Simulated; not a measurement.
# CaGe2O5 (C2/c): Ca_Ge (site 2), q = 0, part 2 of 2

One charge state (0) of a antisite in CaGe2O5 (C2/c), run in a cell of 64 host atoms with 1 Ge taken out and 1 Ca put in.

Plane-wave PAW DFT, PBEsol; relaxation and single points of a defect supercell.

So far. Step 2 (Relaxation, PBEsol): Among the atoms that came to bonding distance: O48–O52 1.48 Å (from 2.60).

## Step 3: Single point on the relaxed structure

Level of this step: plane-wave PAW DFT, PBEsol; single point of a neutral defect supercell on the structure relaxed with PBEsol.

The relaxed structure is kept and the sampling changed to a 2×2×2 shifted mesh. This run also reports how far each state near the gap is spread.

The sampling is now a 2×2×2 shifted mesh.

Input file q0.point/input.yaml:

```yaml
crystal:
  checkpoint: "../q0.relax.run"
  host: checkpoint
basis:
  ecutwfc: 420
  xc_grid: 2
hamiltonian:
  xc: pbesol
kpoints:
  mp_grid: { grid: [2, 2, 2], shift: [0.5, 0.5, 0.5] }
scf:
  occupations: { method: fermi_dirac, width: 0.01 }
  max_iter: 100
output:
  forces: true
  eigenvalues: true
  charged_corrections:
    epsilon: [[3.75, 0.0, 0.06], [0.0, 3.98, 0.0], [0.06, 0.0, 3.94]]
    static_epsilon: [[13.06, 0.0, -0.34], [0.0, 11.68, 0.0], [-0.34, 0.0, 12.17]]
    defect_position: [0.782545, 0.467455, 0.532545]
  eigenstates: { localisation: true }
  populations: true
  band_densities: [{ bands: [v1, v1] }, { bands: [c1, c1] }]
  write_density: true
  write_potential: true
  volumetric_format: npy
checkpoint:
  read: "../q0.relax.run"
  write: "../q0.point.run"
  compress: false
  write_wavefunctions: false
  write_every: 100000
```

Run with:

```console
$ dft run input.yaml --threads 4 --pin off --max-ram 6594MiB --backend cpu --events-out ev --progress --plain --runs-dir out
```

Numbers of over 12 decimals in the logs are rounded to 6 here.

The log of the run:

```text
[...]
crystal.checkpoint: the structure is that of <dir>, a `relax` run, at its step 15: its result, under pbesol at a charge of 0 e; 64 atoms read, 0 with a starting moment; crystal.structure_sha256 for this input is
[...]
Crystal: 64 atoms, lattice volume = 731.338 Å³
Basis set: ecut = 420 eV, 14287 PW (Γ), exchange–correlation on 150×100×150 points (8 copies of the dense FFT grid, shifted against one another)
Bands: 334, of which v1, the nominal top of the filled ones, is band 270 counted from 1 (269 counted from 0)
Symmetry: 1 space group operations
[...]
k-points: 4 of 8 (time reversal used)
[...]
Stability of the state it starts from, as read at its close in the unpolarized treatment: not read negative (Ritz values of 1 − χ₀K, real part plus size of imaginary part, from 0.97 to 1.1, by its mixing steps under no symmetry)
[...]
iter 1 solved again at ethr=3.00e-7 eV; its pass at ethr=3.10e-3 eV (dr2=1.62e-3 eV) is discarded
[...]
SCF iter   7: F=-102413.657415 eV  HF=-102413.657415 eV  |F-HF|=1.34e-9  |Δ(HF+E_count)|=   1.84e-8  Δρ=1.21e-6  dr2=9.66e-9  ethr=1.85e-11  ⟨swp⟩=7.0  Hψ=6970  notcnv=0
SCF 1 converged in 7 iterations: F = -102413.657415 eV  dr2 = 9.66e-9
[...]
SCF converged after 7 iterations
Free energy (F): -102413.657415 eV
[...]
Internal energy: -102413.657415 eV  (E = F + TS)
E sigma→0 (E₀):  -102413.657415 eV
Fermi energy:    9.504224 eV
[...]
--- Forces (eV/Å), atoms counted from 1 ---
  atom   1  Ca     0.01124342     0.00090037     0.00233601
  atom   2  Ca     0.00940251     0.00797014    -0.00093359
  [... 5 atoms left out ...]
  atom   8  Ca    -0.00369383    -0.00083747    -0.00523256
  [... 3 atoms left out ...]
  atom  12  Ca     0.01026861    -0.01390582     0.01845187
  [... 7 atoms left out ...]
  atom  20  Ge    -0.00595669     0.00447874     0.00984506
  [... 2 atoms left out ...]
  atom  23  Ge    -0.00168839     0.00501199    -0.00697118
  [... 12 atoms left out ...]
  atom  36  O     -0.01241819     0.00045802    -0.02384703
  [... 2 atoms left out ...]
  atom  39  O     -0.00585601     0.02524137    -0.01010209
  [... 4 atoms left out ...]
  atom  44  O      0.00560092     0.00414783    -0.00333522
  [... 3 atoms left out ...]
  atom  48  O     -0.00988087     0.01004145     0.00071298
  [... 7 atoms left out ...]
  atom  56  O      0.00451400     0.01293836     0.02231906
  [... 2 atoms left out ...]
  atom  59  O     -0.00049913    -0.00578439    -0.00643872
  [... 5 atoms left out ...]
  max |Σ_I F_I| component: 6.34e-5 eV/Å
--- Band table (eV) ---
[...]
[... further k-points left out ...]
--- Löwdin populations: 64 sites ---
  site symbol       q [e]
     0     Ca      8.2603
     1     Ca      8.2549
  [... 5 atoms left out ...]
     7     Ca      8.2624
  [... 3 atoms left out ...]
    11     Ca      8.2540
  [... 7 atoms left out ...]
    19     Ge     12.5834
  [... 2 atoms left out ...]
    22     Ge     12.5915
  [... 12 atoms left out ...]
    35      O      7.0611
  [... 2 atoms left out ...]
    38      O      7.0448
  [... 4 atoms left out ...]
    43      O      7.0067
  [... 3 atoms left out ...]
    47      O      6.5839
  [... 7 atoms left out ...]
    55      O      6.8059
  [... 2 atoms left out ...]
    58      O      6.8215
  [... 5 atoms left out ...]
  spilling = 0.007874 (of n_electrons = 540.000000)
--- Band densities, each state counted as filled ---
  window                                       electrons  max residual (eV)  cut levels
  bands: [v1, v1]                               2.000000             1.2e-9           0
  bands: [c1, c1]                               2.000000             2.3e-4           0
```

Run time: 78 s. Hardware: 4 threads of Arm Neoverse V2, shared host; peak memory 4.3 GiB; 5 min of CPU time.

Under PBEsol at a 2×2×2 shifted mesh the largest force component on this structure is 0.03 eV/Å.

States next to the filling edge at the first k-point, on the run's own zero (eigenstates.tsv). The participation number counts the atoms that a state is spread over, of 64; bands count from 0.

| spin | band | energy (eV) | occupation | participation | largest share on | share |
| --- | --- | --- | --- | --- | --- | --- |
| both | 264 | 7.570 | 2.00 | 12.3 | O49 | 0.23 |
| both | 265 | 7.650 | 2.00 | 9.7 | O44 | 0.22 |
| both | 266 | 7.666 | 2.00 | 9.7 | O44 | 0.22 |
| both | 267 | 7.720 | 2.00 | 7.7 | O44 | 0.30 |
| both | 268 | 7.901 | 2.00 | 5.1 | O51 | 0.31 |
| both | 269 | 7.942 | 2.00 | 5.5 | O50 | 0.34 |
| both | 270 | 11.040 | 0.00 | 48.3 | Ge24 | 0.06 |
| both | 271 | 11.575 | 0.00 | 4.0 | O48 | 0.37 |
| both | 272 | 12.343 | 0.00 | 21.1 | Ge24 | 0.16 |
| both | 273 | 12.486 | 0.00 | 40.9 | Ge18 | 0.06 |
| both | 274 | 12.853 | 0.00 | 35.5 | Ge23 | 0.09 |

Under PBEsol at the first k-point of a 2×2×2 shifted mesh, the highest filled state is spread over 5 of 64 atoms, and the lowest empty one, 3.10 eV above it, is spread over 48 of 64 atoms.

Valence electrons by atom (Löwdin), nearest atoms first, with the excess over far atoms of the same element, which can also hold differences between inequivalent host sites (the log counts sites from 0):

| atom | distance from the centre (Å) | electrons | excess |
| --- | --- | --- | --- |
| Ca12 | 0.34 | 8.254 | 0.004 |
| O39 | 1.91 | 7.045 | 0.226 |
| O36 | 1.99 | 7.061 | 0.242 |
| O44 | 2.05 | 7.007 | 0.187 |
| O48 | 2.52 | 6.584 | -0.235 |
| O59 | 3.17 | 6.822 | 0.002 |
| Ca8 | 3.21 | 8.262 | 0.012 |
| Ge23 | 3.21 | 12.592 | 0.012 |

Smooth density of the highest filled band in the ac plane at fractional y = 0.467, through the centre, with atoms of Ge and Ca and O within 0.45 Å of it.

Ten steps, logarithmic in the rise over the least value, from '0' (0.00 Å⁻³) to '9' (0.50 Å⁻³), each cell a mean:
```
0011000000011000000000000000000
0012200000012000000000000000000
0001132100001100000000000000000
0000023100000100000000000000000
0000001000000000000000000000000
0000000001210001100000000000000
0000000012342013431000000000000
0000000002455315774000000000000
0000000000245414897431000000000
0000000000013312576863121210000
0000000000000000113664223232000
0000000000000000001343212221000
0000000000000000000012110000000
0000000000011000000000011110000
0000000000001100000000001231000
0000000000000110000000000121000
0000000000000000000000000001110
0000000000000000000000000000110
0000000000000000000000000000000
0001100000000000000000000000000
0001111000000000000000000000000
0000000000000000000000000000000
0000000000000000000000000000000
0000000000000000000000000000000
```
Columns run along a (11.2 Å), rows up along c (11.0 Å). Atoms in or near the plane, at fractional coordinates: Ge at (0.78, 0.03), Ca at (0.78, 0.55), Ge at (0.22, 0.97), Ge at (0.50, 0.00), Ge at (0.50, 0.50), O at (0.40, 0.40), O at (0.40, 0.90), O at (0.15, 0.15), O at (0.14, 0.65), O at (0.60, 0.10), O at (0.57, 0.61), O at (0.16, 0.40), O at (0.16, 0.90).

Smooth density of the lowest empty band in the ac plane at fractional y = 0.467, through the centre, with atoms of Ge and Ca and O within 0.45 Å of it.

Ten even steps from '0' (-1.05 × 1e-2 Å⁻³) to '9' (3.11 × 1e-2 Å⁻³), each cell a mean:
```
2222233332233234354322233344332
2222332333247534554322222334332
2222463233334432343222222233332
2222233223322222232222222233332
2222222222222222222222222222222
2222222222222222222222222222222
2222222222222222222222222222222
2222332222222222222222222333322
2223453222222222333322232356642
2222333222222222235523454358974
3222222222222232223323796635875
3222333322222232222222365653454
3222223332232233232222222342233
2222332232244323333222222222222
2222353222223322232222222223222
2222233222222222222222222223222
2222222222222222222222222222222
2222222222222222222222222222222
2222222222222222222222222222222
2222332222222222222223322222222
2222463222222222223323332222222
2222243222222233237832333222222
2222222222222343433642321332222
2222333322222340143222231243322
```
Columns run along a (11.2 Å), rows up along c (11.0 Å). Atoms in or near the plane, at fractional coordinates: Ge at (0.78, 0.03), Ca at (0.78, 0.55), Ge at (0.22, 0.97), Ge at (0.50, 0.00), Ge at (0.50, 0.50), O at (0.40, 0.40), O at (0.40, 0.90), O at (0.15, 0.15), O at (0.14, 0.65), O at (0.60, 0.10), O at (0.57, 0.61), O at (0.16, 0.40), O at (0.16, 0.90).

Electrostatic potential energy in the ac plane at fractional y = 0.467, through the centre, with atoms of Ge and Ca and O within 0.45 Å of it. With pseudopotentials it is smooth inside the atoms' cores, unlike the true potential.

Ten even steps from '_' (-33 eV) to '@' (14 eV), each cell a mean:
```
@@@@@@%%##==......==##******==..__..==%%@@@@%%++--::--**%%@@@@
@@@@@@**--====::::==**..__::**++====**%%@@@@@@%%##****%%%%@@@@
@@@@@@**....++******##==____--%%%%%%%%@@@@@@@@@@@@##==**%%@@@@
@@@@@@@@**==**%%%%%%@@%%**==++@@@@@@@@@@@@@@@@@@@@%%++==##@@@@
@@@@@@@@@@@@@@@@@@@@@@@@@@@@@@@@@@@@@@@@@@@@@@@@@@@@@@%%%%@@@@
@@@@@@@@@@@@@@@@@@@@@@@@@@@@@@@@@@@@@@@@@@@@@@@@@@@@@@@@@@@@@@
@@@@%%**##@@@@@@@@@@@@@@@@@@@@@@@@@@@@@@@@@@@@@@@@@@@@%%%%@@@@
@@@@**..__--%%@@@@@@@@@@@@@@@@@@##**##@@@@%%%%%%%%%%%%%%%%%%@@
@@@@%%--____++@@@@@@@@@@@@@@@@@@++....++%%##++==++##%%%%@@@@@@
@@@@@@%%==::++%%@@@@@@@@%%**++****--__::####--____::**%%@@@@@@
@@@@@@%%##++++**%%@@@@@@##==::..--++****%%%%==______::##%%@@@@
@@@@@@%%##--::::==##@@@@%%++..____::**@@@@@@%%==..__..**%%@@@@
@@@@@@%%##==....::++##**####==..__..++%%@@@@@@%%**++++##%%@@@@
@@@@@@++--====::::==**..__--##**====**%%@@@@@@@@@@%%%%%%@@@@@@
@@@@@@**....++##**####--____==%%%%%%%%@@@@@@@@@@@@@@##%%@@@@@@
@@@@@@@@**==**%%@@@@@@%%**==++@@@@@@@@@@@@@@@@@@@@@@**==##@@@@
@@@@@@@@@@@@@@@@@@@@@@@@@@@@@@@@@@@@@@@@@@@@@@@@@@@@%%####@@@@
@@@@@@@@@@@@@@@@@@@@@@@@@@@@@@@@@@@@@@@@@@@@@@@@@@@@@@@@@@@@@@
@@@@@@****%%@@@@@@@@@@@@@@@@@@@@@@@@@@@@@@@@@@@@@@@@@@%%%%%%@@
@@@@##::__::##@@@@@@@@@@@@@@@@@@@@%%##@@@@@@@@@@@@@@@@%%%%%%%%
@@@@%%==____--%%@@@@@@@@%%%%%%@@%%--..--####****##%%@@@@@@%%%%
@@@@@@%%++::==%%@@@@@@@@%%**++**##++..__--++--..::++%%@@@@@@@@
@@@@@@%%##++++**%%@@@@@@##==....--****==++**::____..++%%@@@@@@
@@@@@@%%##--::::==##@@@@%%++..____::**%%%%%%==..____::**%%@@@@
```
Columns run along a (11.2 Å; values clipped at the 3rd and 97th percentile), rows up along c (11.0 Å). Atoms in or near the plane, at fractional coordinates: Ge at (0.78, 0.03), Ca at (0.78, 0.55), Ge at (0.22, 0.97), Ge at (0.50, 0.00), Ge at (0.50, 0.50), O at (0.40, 0.40), O at (0.40, 0.90), O at (0.15, 0.15), O at (0.14, 0.65), O at (0.60, 0.10), O at (0.57, 0.61), O at (0.16, 0.40), O at (0.16, 0.90).

## Step 4: One more run at this charge

A result that moves with a numerical setting isn't converged in it, so settings are changed against the first run's last step.

Input file q0.try0/input.yaml:

```yaml
crystal:
  lattice:
    - [-2.72254084, 8.79742595, 6.33810309]
    - [3.8389234, 0.0, 6.33011158]
    - [6.56146424, 8.79742595, -0.00799151]
  atoms:
    - { symbol: Ca, position: [0.03693061, 0.71200179, 0.28714024] }
    - { symbol: Ca, position: [0.0450962, 0.70045052, 0.79071092] }
[... 1 atom line left out ...]
    - { symbol: Ca, position: [0.54223336, 0.22419055, 0.77799301] }
[... 3 atom lines left out ...]
    - { symbol: Ca, position: [0.96646726, 0.27696589, 0.7129242] }
[... 3 atom lines left out ...]
    - { symbol: Ca, position: [0.78243499, 0.49519354, 0.55219889] }
[... 7 atom lines left out ...]
    - { symbol: Ge, position: [0.4991846, 0.50044267, 0.50123362] }
[... 2 atom lines left out ...]
    - { symbol: Ge, position: [0.75319883, 0.74224455, 0.2527103] }
[... 12 atom lines left out ...]
    - { symbol: O, position: [0.57480608, 0.5089968, 0.61107217] }
[... 2 atom lines left out ...]
    - { symbol: O, position: [0.86074347, 0.55211947, 0.33265087] }
[... 4 atom lines left out ...]
    - { symbol: O, position: [0.85903141, 0.18091031, 0.60633685] }
[... 3 atom lines left out ...]
    - { symbol: O, position: [0.90547366, 0.64201417, 0.58413152] }
[... 7 atom lines left out ...]
    - { symbol: O, position: [0.59550216, 0.64629302, 0.82773796] }
[... 2 atom lines left out ...]
    - { symbol: O, position: [0.6625792, 0.90251551, 0.40489348] }
[... 3 atom lines left out ...]
    - { symbol: O, position: [0.64595405, 0.27858822, 0.41104567] }
    - { symbol: O, position: [0.65008488, 0.28347801, 0.91184227] }
  host:
    repeats: [1, 1, 1]
    atoms:
      - { symbol: Ca, position: [0.03970575, 0.71029425, 0.28970575] }
      - { symbol: Ca, position: [0.03970575, 0.71029425, 0.78970575] }
      # ... 62 more atoms of the perfect host
basis:
  ecutwfc: 420
  xc_grid: 2
hamiltonian:
  xc: pbesol
kpoints:
  mp_grid: { grid: [1, 1, 1], shift: [0.0, 0.0, 0.0] }
scf:
  occupations: { method: fixed }
  algorithm: direct_min
  max_iter: 100
output:
  forces: true
  eigenvalues: true
  charged_corrections:
    epsilon: [[3.75, 0.0, 0.06], [0.0, 3.98, 0.0], [0.06, 0.0, 3.94]]
    static_epsilon: [[13.06, 0.0, -0.34], [0.0, 11.68, 0.0], [-0.34, 0.0, 12.17]]
    defect_position: [0.782545, 0.467455, 0.532545]
```

The log of the run:

```text
[...]
davidson cushion auto → on  (no smearing: the cushion is to keep the highest requested band from converging to the state above it; pin scf.eigensolver.cushion to override)
Crystal: 64 atoms, lattice volume = 731.338 Å³
Basis set: ecut = 420 eV, 14287 PW (Γ), exchange–correlation on 150×100×150 points (8 copies of the dense FFT grid, shifted against one another)
Bands: 334, of which v1, the nominal top of the filled ones, is band 270 counted from 1 (269 counted from 0)
Symmetry: 1 space group operations
[...]
k-points: 1
[...]
SCF iter   1: F=—  HF=-102413.233390 eV  |F-HF|=—  |Δ(HF+E_count)|=         —  Δρ=1.43e-2  dr2=1.14e0  ethr=1.77e-3  ⟨swp⟩=11.0  Hψ=1855  notcnv=0
[...]
SCF iter   8: F=-102412.918707 eV  HF=-102412.918707 eV  |F-HF|=4.16e-9  |Δ(HF+E_count)|=   1.66e-8  Δρ=7.48e-7  dr2=3.54e-9  ethr=1.22e-11  ⟨swp⟩=4.0  Hψ=859  notcnv=0
SCF 1 converged in 8 iterations: F = -102412.918707 eV  dr2 = 3.54e-9
  Residual-converged pass: ⟨swp⟩=2.0  Hψ=661  notcnv=0  max |occ|·‖R‖ = 5.2e-6 eV (tolerance 6.7e-6 eV)  dr2=3.52e-9  dr2_onsite=1.38e-9  max |Δocc| = 0.0e0
[...]
SCF converged after 8 iterations
Stability not checked: this state was not tested for a lower state beside it, because a direct minimisation reached the state, and no test of it is asked (direct_minimisation; see scf.lower_state_search)
Free energy (F): -102412.918707 eV
[...]
Internal energy: -102412.918707 eV  (E = F + TS)
E sigma→0 (E₀):  -102412.918707 eV
Fermi energy:    8.010062 eV
[...]
--- Forces (eV/Å), atoms counted from 1 ---
  atom   1  Ca    -0.00412283    -0.00444080    -0.00103807
  atom   2  Ca     0.00610030     0.00417224     0.00231381
  [... 5 atoms left out ...]
  atom   8  Ca    -0.02008150     0.06344167    -0.01398808
  [... 3 atoms left out ...]
  atom  12  Ca     0.03776771    -0.17433306    -0.01649135
  [... 7 atoms left out ...]
  atom  20  Ge     0.00130673    -0.00529177    -0.00195490
  [... 2 atoms left out ...]
  atom  23  Ge    -0.01026194     0.00251746     0.00501711
  [... 12 atoms left out ...]
  atom  36  O      0.00996941     0.01526224    -0.02780607
  [... 2 atoms left out ...]
  atom  39  O     -0.02269393     0.02178697     0.00781450
  [... 4 atoms left out ...]
  atom  44  O     -0.00704604     0.07768749     0.00993315
  [... 3 atoms left out ...]
  atom  48  O     -0.00863930     0.04125210    -0.02292218
  [... 7 atoms left out ...]
  atom  56  O     -0.01386119    -0.15782078     0.06184193
  [... 2 atoms left out ...]
  atom  59  O      0.01617694     0.14254277    -0.01275791
  [... 5 atoms left out ...]
  max |Σ_I F_I| component: 5.02e-5 eV/Å
--- Band table (eV) ---
[...]
```

Wall time 39 s (4 threads); peak memory 1.2 GiB.

The change under test: kpoints.mp_grid.shift = [0.0, 0.0, 0.0] (was [0.25, 0.25, 0.25]) and scf.algorithm = "direct_min". Keys that steer the run, such as step limits, occupations and the start, can differ too, as the input shows.

The energy moves by 0.541 eV against the sound run on this structure.

From the caveats of place-levels on the PBEsol run of this state at a 2×2×2 shifted mesh, each cut to its opening words:

- charge 0: its alignment with the host at atomic sites is doubtful: the mean over the far sites moves by -0.1884 eV from their farther parts to their nearer, more than [...]
- charge 0: the far atoms show a dipole or second moment of the defect's charge, for which the correction takes or leaves out 0.39 eV: further moments aren't read, and the [...]

## Step 5: Summary of results

```
charge                                                                 : 0
total moment                                                           : none, the run has no spin polarisation
energy gained in the first finished relaxation of this state as set up : 5.72 eV, from the randomly displaced start
largest displacement from the ideal sites                              : 0.87 Å
neighbours of Ca12                                                     : O 2.06, O 2.08, O 2.17, O 2.23, O 3.01, Ca 3.05, O 3.11 Å
move of Ca12 off its site                                              : 0.34 Å
highest filled state at the first k-point                              : spread over 5 of 64 atoms
lowest empty state at the first k-point                                : 3.10 eV above it, spread over 48 of 64 atoms
```

**Reading.** At charge 0 the cell relaxes by 5.72 eV from its start (a figure that depends in part on that start) in its first finished relaxation; after the last one (PBEsol) atoms stand up to 0.87 Å from the ideal sites; at the first k-point the highest filled state is spread over 5 of 64 atoms and the lowest empty one lies 3.10 eV above it. place-levels (PBEsol) holds charge 0 at 0 μB, and puts (0/−1) at 0.98 eV above the valence top, with a gap of 2.70 eV. The energy fell by 5.724 eV from the randomly displaced start; against the sites as typed, O48 ends farthest off, by 0.87 Å, once the mean shift is taken out. What this leaves open: the images are only 7.4 Å apart; PBEsol makes the gap too small and tends to spread out bound carriers.

[Logs are printed without paths, hosts, clocks, repeated set-up lines and the standing remarks that a program may print on its own settings, such as how far it seeks lower states.]

[Hosts, paths, dates, database ids (printed as entryN), source tags and the programs' standing remarks are cut or masked in the printed files.]

[A defect's name tells the site on which it was built; relaxed atoms can leave that site.]

[For some hosts the program warned that the k-mesh of the response run may be too coarse for force constants and the static dielectric constant; such warnings are not shown here.]
